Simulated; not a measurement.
## Cost against accuracy in the optics of Na3AsBr6

Settings are changed, step by step, from a base run on Na3AsBr6.

Calculated with an electronic-structure code; DFT, PBE, plane-wave PAW, default files, scalar-relativistic, independent-particle optical response without local fields.

### 1. The starting structure

The structure is cubic, space group Fm-3m (No. 225). The conventional cell has a = 11.015 Å, b = 11.015 Å, c = 11.015 Å, α = 90.00°, β = 90.00°, γ = 90.00°. Nearest to Br lie 1 As at 2.65 Å and 1 Na at 2.86 Å. Nearest to As lie 6 Br at 2.65 Å. Nearest to Na lie 6 Br at 2.86 Å. Nearest to Na lie 12 Br at 3.90 Å. Farther neighbours and most contacts between anions are not listed.

### 2. Spectrum

The spectrum is a sum over vertical transitions between filled and empty bands at the fixed density, so many empty bands are needed.

Input file input.yaml:

```yaml
crystal:
  lattice:
    - [0.0, 5.50764, 5.50764]
    - [5.50764, 0.0, 5.50764]
    - [5.50764, 5.50764, 0.0]
  atoms:
    - { symbol: Br, position: [0.759626, 0.759626, 0.240374] }
    - { symbol: Br, position: [0.759626, 0.240374, 0.759626] }
    - { symbol: Br, position: [0.240374, 0.759626, 0.240374] }
    - { symbol: Br, position: [0.240374, 0.759626, 0.759626] }
    - { symbol: Br, position: [0.240374, 0.240374, 0.759626] }
    - { symbol: Br, position: [0.759626, 0.240374, 0.240374] }
    - { symbol: As, position: [0.0, 0.0, 0.0] }
    - { symbol: Na, position: [0.5, 0.5, 0.5] }
    - { symbol: Na, position: [0.25, 0.25, 0.25] }
    - { symbol: Na, position: [0.75, 0.75, 0.75] }
kpoints:
  mp_grid: { grid: [4, 4, 4] }
scf:
  occupations: { method: fixed }
hamiltonian:
  xc: pbe
  pseudopotentials: { kind: paw }
output:
  optics:
    e_range: [0, 14]
    de: 0.05
    sigma: 0.15
    nscf_kmesh: { grid: [4, 4, 4] }
    bands: { spectra_wanted_up_to: 14 }
```

On the command line:

```bash
> dft run input.yaml --threads 4 --pin off --max-ram 8192MiB --backend cpu --events-out ev --progress --plain --runs-dir out
```

Numbers of over 12 decimals in the logs are rounded to 6 here.

The log of the run:

```text
[...]
Crystal: 10 atoms, lattice volume = 334.139 Å³
Basis set: ecut = 420 eV, 6423 PW (Γ)
Bands: 52, of which v1, the nominal top of the filled ones, is band 42 counted from 1 (41 counted from 0)
[...]
Space group: Fm-3m (ITA 225), of the structure as read, at distance tolerance 6.9e-5 Å
k-points: 8 of 64
[...]
preconditioner: auto → Resta (q_TF=auto, 2.167 Å⁻¹)  ε∞=3.1  [insulator: Δε(μ)=2.490 eV  Ē_g=9.974 eV  n_scr=58 (ndim 8)  ℏωp=14.4 eV  f_vac=0.163  ε∞_Penn≈3.1]
[...]
SCF 1 converged in 10 iterations: F = -26024.142378 eV  dr2 = 7.41e-12
[...]
SCF converged after 10 iterations
Free energy (F): -26024.142378 eV
[...]
Fermi energy:    1.351213 eV
[...]
(head of the table of spectra)
# eps_inf(xx yy zz) = 4.530792 4.530792 4.530792
# eps_inf_bands = all
# eps_inf_summed_bands(xx yy zz) = 4.498248 4.498248 4.498248
# eps_inf_completed(xx yy zz) = 4.530792 4.530792 4.530792
# k_sum = mesh_cells
# eps2_relative_error = 0.0011
# eps_inf_relative_error = 0.0039
# f_sum_n_eff(xx yy zz) = 49.131930 49.131930 49.131930 of n_electrons = 84.000000
# f_sum_n_eff_momentum_only(xx yy zz) = 48.423436 48.423436 48.423436
# n_bands = 127
# n_bands_set_by = photon_energy
# valid_up_to_ev = 21.417067
# evaluated_top_ev = 75.500000
# all_electron_strengths = true
# band_completion = completed
# lanczos_steps = 7
# wanted_up_to_ev = 14.000000
# change_inside_cells = 0.0003 (estimated)
```

Elapsed: 48 s, on 4 threads of Arm Neoverse V1, shared host; peak memory 1.6 GiB.

Read-outs, printed or worked out from the files:

```
electronic dielectric constant ε∞, mean over x, y and z (by symmetry where fewer were run)                                                          : 4.531
absorption onset, first axis (α over 10⁴ cm⁻¹, or the direct gap if that lies higher)                                                               : 2.699 eV
main peak of Im epsilon, first axis                                                                                                                 : 4.545 eV
photocurrent from vertical transitions in a film 500 nm thick on a perfect mirror (two passes), AM1.5G, no front reflection, all carriers collected : 3.994 mA/cm²
least direct gap on the mesh                                                                                                                        : 2.699 eV
bands summed                                                                                                                                        : 127
spectra valid up to                                                                                                                                 : 21.42 eV
program's estimate of the k-sum error in Im epsilon                                                                                                 : 0.11 %
electrons in the f-sum                                                                                                                              : 49.13
```

The Im ε, any direction has structure finer than the step of the table below, so its rows give means over 0.25 eV, whole bins alone (the curve runs from 0 to 14 eV). Peaks (eV: height): 3.650: 6.15, 4.550: 6.70, 8.400: 3.93.

Im ε, any direction against photon energy; means over each step:

| photon energy (eV) | Im ε, any direction |
| --- | --- |
| 2.25 | 1.6e-4 |
| 2.50 | 0.0676 |
| 2.75 | 1.15 |
| 3.00 | 3.82 |
| 3.25 | 4.59 |
| 3.50 | 5.11 |
| 3.75 | 5.57 |
| 4.00 | 4.56 |
| 4.25 | 5.51 |
| 4.50 | 6.52 |
| 4.75 | 5.74 |
| 5.00 | 4.25 |
| 5.25 | 3.46 |
| 5.50 | 2.58 |
| 5.75 | 1.13 |
| 6.00 | 0.959 |
| 6.25 | 1.60 |
| 6.50 | 1.48 |
| 6.75 | 1.88 |
| 7.00 | 1.91 |
| 7.25 | 1.97 |
| 7.50 | 2.46 |
| 7.75 | 3.05 |
| 8.00 | 3.38 |
| 8.25 | 3.82 |
| 8.50 | 3.86 |
| 8.75 | 3.61 |
| 9.00 | 3.08 |
| 9.25 | 2.71 |
| 9.50 | 2.47 |
| 9.75 | 2.41 |
| 10.00 | 2.65 |
| 10.25 | 2.82 |
| 10.50 | 2.23 |
| 10.75 | 1.59 |
| 11.00 | 1.63 |
| 11.25 | 1.79 |
| 11.50 | 1.95 |
| 11.75 | 1.94 |
| 12.00 | 1.91 |
| 12.25 | 2.19 |
| 12.50 | 1.98 |
| 12.75 | 1.50 |
| 13.00 | 1.33 |
| 13.25 | 1.31 |
| 13.50 | 1.10 |
| 13.75 | 1.05 |

### 3. Functional LDA

Another local or semilocal functional on the same cell shows how much of the result is the choice of functional.

This step: DFT, LDA, plane-wave PAW, default files, scalar-relativistic, independent-particle optical response without local fields.

Changes to input.yaml since step 2:

```diff
@@ -21,3 +21,3 @@
 hamiltonian:
-  xc: pbe
+  xc: lda
   pseudopotentials: { kind: paw }
```

The log of the run:

```text
[...]
Crystal: 10 atoms, lattice volume = 334.139 Å³
Basis set: ecut = 420 eV, 6423 PW (Γ)
Bands: 52, of which v1, the nominal top of the filled ones, is band 42 counted from 1 (41 counted from 0)
[...]
k-points: 8 of 64
[...]
SCF 1 converged in 11 iterations: F = -25345.584429 eV  dr2 = 3.86e-12
[...]
SCF converged after 11 iterations
Free energy (F): -25345.584429 eV
[...]
Fermi energy:    1.017538 eV
[...]
(head of the table of spectra)
# eps_inf(xx yy zz) = 4.740857 4.740857 4.740857
# eps_inf_bands = all
# eps_inf_summed_bands(xx yy zz) = 4.707392 4.707392 4.707392
# eps_inf_completed(xx yy zz) = 4.740857 4.740857 4.740857
# k_sum = mesh_cells
# eps2_relative_error = 0.0011
# eps_inf_relative_error = 0.0039
# f_sum_n_eff(xx yy zz) = 48.920344 48.920344 48.920344 of n_electrons = 84.000000
# f_sum_n_eff_momentum_only(xx yy zz) = 48.243902 48.243902 48.243902
# n_bands = 127
# n_bands_set_by = photon_energy
# valid_up_to_ev = 21.224538
# evaluated_top_ev = 74.650000
# all_electron_strengths = true
# band_completion = completed
# lanczos_steps = 7
# wanted_up_to_ev = 14.000000
# change_inside_cells = 0.0003 (estimated)
```

Run time: 48 s. Hardware: 4 threads; peak memory 1.6 GiB.

Numbers from this step:

```
electronic dielectric constant ε∞, mean over x, y and z (by symmetry where fewer were run)                                                          : 4.741
absorption onset, first axis (α over 10⁴ cm⁻¹, or the direct gap if that lies higher)                                                               : 2.604 eV
main peak of Im epsilon, first axis                                                                                                                 : 4.437 eV
photocurrent from vertical transitions in a film 500 nm thick on a perfect mirror (two passes), AM1.5G, no front reflection, all carriers collected : 4.988 mA/cm²
least direct gap on the mesh                                                                                                                        : 2.604 eV
spectra valid up to                                                                                                                                 : 21.22 eV
electrons in the f-sum                                                                                                                              : 48.92
```

The Im ε has structure finer than the step of the table below, so its rows give means over 0.5 eV, whole bins alone (the curve runs from 0 to 14 eV). Peaks (eV: height): base run 3.65: 6.15, 4.55: 6.70, 8.40: 3.93; functional LDA 3.05: 5.30, 3.60: 6.41, 4.45: 6.82, 8.15: 3.93.

The runs together. Table of Im ε by photon energy; means over each step:

| photon energy (eV) | base run | functional LDA |
| --- | --- | --- |
| 2.0 | 0 | 2.1e-5 |
| 2.5 | 0.184 | 0.539 |
| 3.0 | 3.54 | 4.42 |
| 3.5 | 5.12 | 5.30 |
| 4.0 | 4.87 | 5.65 |
| 4.5 | 6.28 | 6.32 |
| 5.0 | 4.34 | 3.86 |
| 5.5 | 2.47 | 2.08 |
| 6.0 | 1.08 | 1.53 |
| 6.5 | 1.61 | 2.06 |
| 7.0 | 1.92 | 2.09 |
| 7.5 | 2.49 | 2.96 |
| 8.0 | 3.40 | 3.75 |
| 8.5 | 3.84 | 3.69 |
| 9.0 | 3.13 | 2.87 |
| 9.5 | 2.49 | 2.39 |
| 10.0 | 2.63 | 2.72 |
| 10.5 | 2.22 | 1.72 |
| 11.0 | 1.64 | 1.70 |
| 11.5 | 1.93 | 1.90 |
| 12.0 | 1.96 | 1.99 |
| 12.5 | 1.95 | 1.63 |
| 13.0 | 1.35 | 1.30 |
| 13.5 | 1.13 | 1.01 |

ε∞ goes from 4.53 to 4.74, the least direct gap goes from 2.70 to 2.60 eV, the onset goes from 2.70 to 2.60 eV and the main peak goes from 4.54 to 4.44 eV, at about the same cost.

### 4. Functional r2SCAN

The geometry of step 2 again, with the functional and the cutoff changed.

One rung up from the GGA: a meta-GGA.

This step: DFT, r2SCAN, plane-wave PAW, default files, scalar-relativistic, independent-particle optical response without local fields.

Changes to input.yaml since step 3:

```diff
@@ -21,3 +21,3 @@
 hamiltonian:
-  xc: lda
+  xc: r2scan
   pseudopotentials: { kind: paw }
```

Total energies of two functionals don't compare. The cutoff isn't typed and follows the default for these files.

The log of the run:

```text
[...]
Crystal: 10 atoms, lattice volume = 334.139 Å³
Basis set: ecut = 500 eV, 8441 PW (Γ), exchange–correlation on 240×240×240 points (64 copies of the dense FFT grid, shifted against one another)
Bands: 52, of which v1, the nominal top of the filled ones, is band 42 counted from 1 (41 counted from 0)
[...]
k-points: 8 of 64
[...]
SCF 1 converged in 10 iterations: F = -26098.466035 eV  dr2 = 7.38e-12
[...]
SCF converged after 10 iterations
Free energy (F): -26098.466035 eV
[...]
Fermi energy:    1.091475 eV
[...]
(head of the table of spectra)
# eps_inf(xx yy zz) = 4.111430 4.111430 4.111430
# eps_inf_bands = all
# eps_inf_summed_bands(xx yy zz) = 4.080712 4.080712 4.080712
# eps_inf_completed(xx yy zz) = 4.111430 4.111430 4.111430
# k_sum = mesh_cells
# eps2_relative_error = 0.0011
# eps_inf_relative_error = 0.0040
# f_sum_n_eff(xx yy zz) = 51.593978 51.593978 51.593978 of n_electrons = 84.000000
# f_sum_n_eff_momentum_only(xx yy zz) = 46.146420 46.146420 46.146420
# n_bands = 127
# n_bands_set_by = photon_energy
# valid_up_to_ev = 22.523522
# evaluated_top_ev = 79.000000
# all_electron_strengths = true
# band_completion = completed
# lanczos_steps = 7
# wanted_up_to_ev = 14.000000
# change_inside_cells = 0.0003 (estimated)
```

It took 82 s on 4 threads; peak memory 2.5 GiB.

Read-outs, printed or worked out from the files:

* electronic dielectric constant ε∞, mean over x, y and z (by symmetry where fewer were run): 4.111
* absorption onset, first axis (α over 10⁴ cm⁻¹, or the direct gap if that lies higher): 2.972 eV
* main peak of Im epsilon, first axis: 3.851 eV
* photocurrent from vertical transitions in a film 500 nm thick on a perfect mirror (two passes), AM1.5G, no front reflection, all carriers collected: 2.012 mA/cm²
* least direct gap on the mesh: 2.972 eV
* spectra valid up to: 22.52 eV
* electrons in the f-sum: 51.59

The Im ε has structure finer than the step of the table below, so its rows give means over 0.25 eV, whole bins alone (the curve runs from 0 to 14 eV). Peaks (eV: height): base run 3.650: 6.15, 4.550: 6.70, 8.400: 3.93; functional r2SCAN 3.850: 6.12, 4.950: 6.08, 9.150: 3.69.

The runs together. Table of Im ε by photon energy; means over each step:

| photon energy (eV) | base run | functional r2SCAN |
| --- | --- | --- |
| 2.25 | 1.6e-4 | 0 |
| 2.50 | 0.0676 | 6.9e-5 |
| 2.75 | 1.15 | 0.0435 |
| 3.00 | 3.82 | 0.881 |
| 3.25 | 4.59 | 2.97 |
| 3.50 | 5.11 | 4.07 |
| 3.75 | 5.57 | 5.31 |
| 4.00 | 4.56 | 5.07 |
| 4.25 | 5.51 | 2.87 |
| 4.50 | 6.52 | 3.71 |
| 4.75 | 5.74 | 5.53 |
| 5.00 | 4.25 | 5.84 |
| 5.25 | 3.46 | 4.44 |
| 5.50 | 2.58 | 3.63 |
| 5.75 | 1.13 | 3.37 |
| 6.00 | 0.959 | 1.83 |
| 6.25 | 1.60 | 0.761 |
| 6.50 | 1.48 | 0.627 |
| 6.75 | 1.88 | 0.849 |
| 7.00 | 1.91 | 1.56 |
| 7.25 | 1.97 | 1.89 |
| 7.50 | 2.46 | 1.86 |
| 7.75 | 3.05 | 1.79 |
| 8.00 | 3.38 | 2.01 |
| 8.25 | 3.82 | 2.69 |
| 8.50 | 3.86 | 2.95 |
| 8.75 | 3.61 | 3.30 |
| 9.00 | 3.08 | 3.62 |
| 9.25 | 2.71 | 3.66 |
| 9.50 | 2.47 | 3.26 |
| 9.75 | 2.41 | 2.75 |
| 10.00 | 2.65 | 2.57 |
| 10.25 | 2.82 | 2.32 |
| 10.50 | 2.23 | 2.28 |
| 10.75 | 1.59 | 2.53 |
| 11.00 | 1.63 | 2.62 |
| 11.25 | 1.79 | 2.19 |
| 11.50 | 1.95 | 1.61 |
| 11.75 | 1.94 | 1.57 |
| 12.00 | 1.91 | 1.71 |
| 12.25 | 2.19 | 1.82 |
| 12.50 | 1.98 | 1.91 |
| 12.75 | 1.50 | 1.91 |
| 13.00 | 1.33 | 2.06 |
| 13.25 | 1.31 | 2.04 |
| 13.50 | 1.10 | 1.62 |
| 13.75 | 1.05 | 1.24 |

ε∞ goes from 4.53 to 4.11, the least direct gap goes from 2.70 to 2.97 eV, the onset goes from 2.70 to 2.97 eV and the main peak goes from 4.54 to 3.85 eV, at 1.7 times the base run's time.

### 5. Static response with local fields, r2SCAN

Perturbation theory gives the static response with local fields and the functional's kernel, and it needs no empty bands.

This step: DFT, r2SCAN, plane-wave PAW, default files, scalar-relativistic, static field response by perturbation theory with local fields.

Changes to input.yaml since step 4:

```diff
@@ -23,8 +23,2 @@
   pseudopotentials: { kind: paw }
-output:
-  optics:
-    e_range: [0, 14]
-    de: 0.05
-    sigma: 0.15
-    nscf_kmesh: { grid: [4, 4, 4] }
-    bands: { spectra_wanted_up_to: 14 }
+dielectric: {}
```

The log of the run:

```text
[...]
Crystal: 10 atoms, lattice volume = 334.139 Å³
Basis set: ecut = 500 eV, 8441 PW (Γ), exchange–correlation on 240×240×240 points (64 copies of the dense FFT grid, shifted against one another)
Bands: 52, of which v1, the nominal top of the filled ones, is band 42 counted from 1 (41 counted from 0)
[...]
k-points: 13 of 64 (irreducible under 8 space group operations, time reversal used)
[...]
SCF 1 converged in 9 iterations: F = -26098.466035 eV  dr2 = 8.11e-11
[...]
DFPT response loops at Γ: preconditioner auto → none (the input reference at scf.mixing.eps_inf says where Resta's filter doesn't serve); β = 0.50; Broyden in place of MSR1
[...]
Bands: 43, of which v1, the nominal top of the filled ones, is band 42 counted from 1 (41 counted from 0)
k-points: 10 of 64 (irreducible under 12 space group operations)
[...]
SCF 1 converged in 6 iterations: F = -26098.095681 eV  dr2 = 9.28e-9
[...]
SCF converged after 9 iterations
Free energy (F): -26098.466035 eV
[...]
Fermi energy:    1.091477 eV
[...]
ε∞ (high-frequency dielectric tensor):
[...]
solved inside a basis spanned on kpoints, on 4×4×4 k-points, its susceptibility summed on 8×8×8: ε∞ is read to err by 2.3e-2, Z* by 2.4e-2 e (field_mesh: kpoints solves on kpoints); Z* is corrected for what the basis lacks
```

The job ended after 3.3 min (4 threads; peak memory 4 GiB).

Read-outs, printed or worked out from the files:

```
electronic dielectric constant ε∞, mean over x, y and z (by symmetry where fewer were run) : 3.422
```

ε∞ with local fields:

```
3.42 0.00 0.00
0.00 3.42 0.00
0.00 0.00 3.42
```

Diagonal elements. Born, by row:

| atom | Z*xx (e) | Z*yy (e) | Z*zz (e) |
| --- | --- | --- | --- |
| Br1 | -0.654 | -0.654 | -2.874 |
| Br2 | -0.654 | -2.874 | -0.654 |
| Br3 | -0.654 | -2.874 | -0.654 |
| Br4 | -2.874 | -0.654 | -0.654 |
| Br5 | -0.654 | -0.654 | -2.874 |
| Br6 | -2.874 | -0.654 | -0.654 |
| As7 | 4.11 | 4.11 | 4.11 |
| Na8 | 1.61 | 1.61 | 1.61 |
| Na9 | 1.322 | 1.322 | 1.322 |
| Na10 | 1.322 | 1.322 | 1.322 |

The ε∞ with local fields is isotropic, 3.42.

### 6. The ladder

Missteps, static runs and runs along another axis are left out of this table.

Times are for 4 threads of Arm Neoverse V1, shared host. Results by setting:

| no. | run | electronic dielectric constant ε∞, mean over x, y and z (by symmetry where fewer were run) | main peak of Im epsilon, first axis (eV) | absorption onset, first axis (α over 10⁴ cm⁻¹, or the direct gap if that lies higher) (eV) | time | memory (GiB) |
| --- | --- | --- | --- | --- | --- | --- |
| 1 | spectrum | 4.531 | 4.545 | 2.699 | 48 s | 1.6 |
| 2 | functional LDA | 4.741 | 4.437 | 2.604 | 48 s | 1.6 |
| 3 | functional r2SCAN | 4.111 | 3.851 | 2.972 | 82 s | 2.5 |

### 7. What came out

| Item | Value |
| --- | --- |
| electronic dielectric constant ε∞, mean over x, y and z (by symmetry where fewer were run) (independent particles) | 4.53 |
| absorption onset, first axis (α over 10⁴ cm⁻¹, or the direct gap if that lies higher) | 2.70 eV |
| main peak of Im epsilon, first axis | 4.54 eV |
| photocurrent from vertical transitions in a film 500 nm thick on a perfect mirror (two passes), AM1.5G, no front reflection, all carriers collected | 3.99 mA/cm² |
| electronic dielectric constant ε∞, mean over x, y and z (by symmetry where fewer were run) (static response with local fields, r2SCAN) | 3.42 |

ε∞ moves most in “functional r2SCAN” (-9 %) and “functional LDA” (+5 %). Lines 0.15 eV wide carry a tail of absorption under the direct gap, past the threshold already at 2.61 eV. Across the runs of step 6 the electronic dielectric constant ε∞, mean over x, y and z (by symmetry where fewer were run) runs from 4.11 (functional r2SCAN) to 4.74 (functional LDA), while the wall time spans a factor of 1.7. In the base spectrum excitons and phonon-assisted transitions are missing, and so are local fields; PBE gaps are as a rule too small, which pulls the onset down and ε∞ up. In the base run ε includes the program's bounded estimate of what the bands above those summed add.

[Logs are printed without paths, hosts, clocks, repeated set-up lines and the standing remarks that a program may print on its own settings, such as how far it seeks lower states.]

[Hosts, paths, dates, database ids (printed as entryN), source tags and the programs' standing remarks are cut or masked in the printed files.]
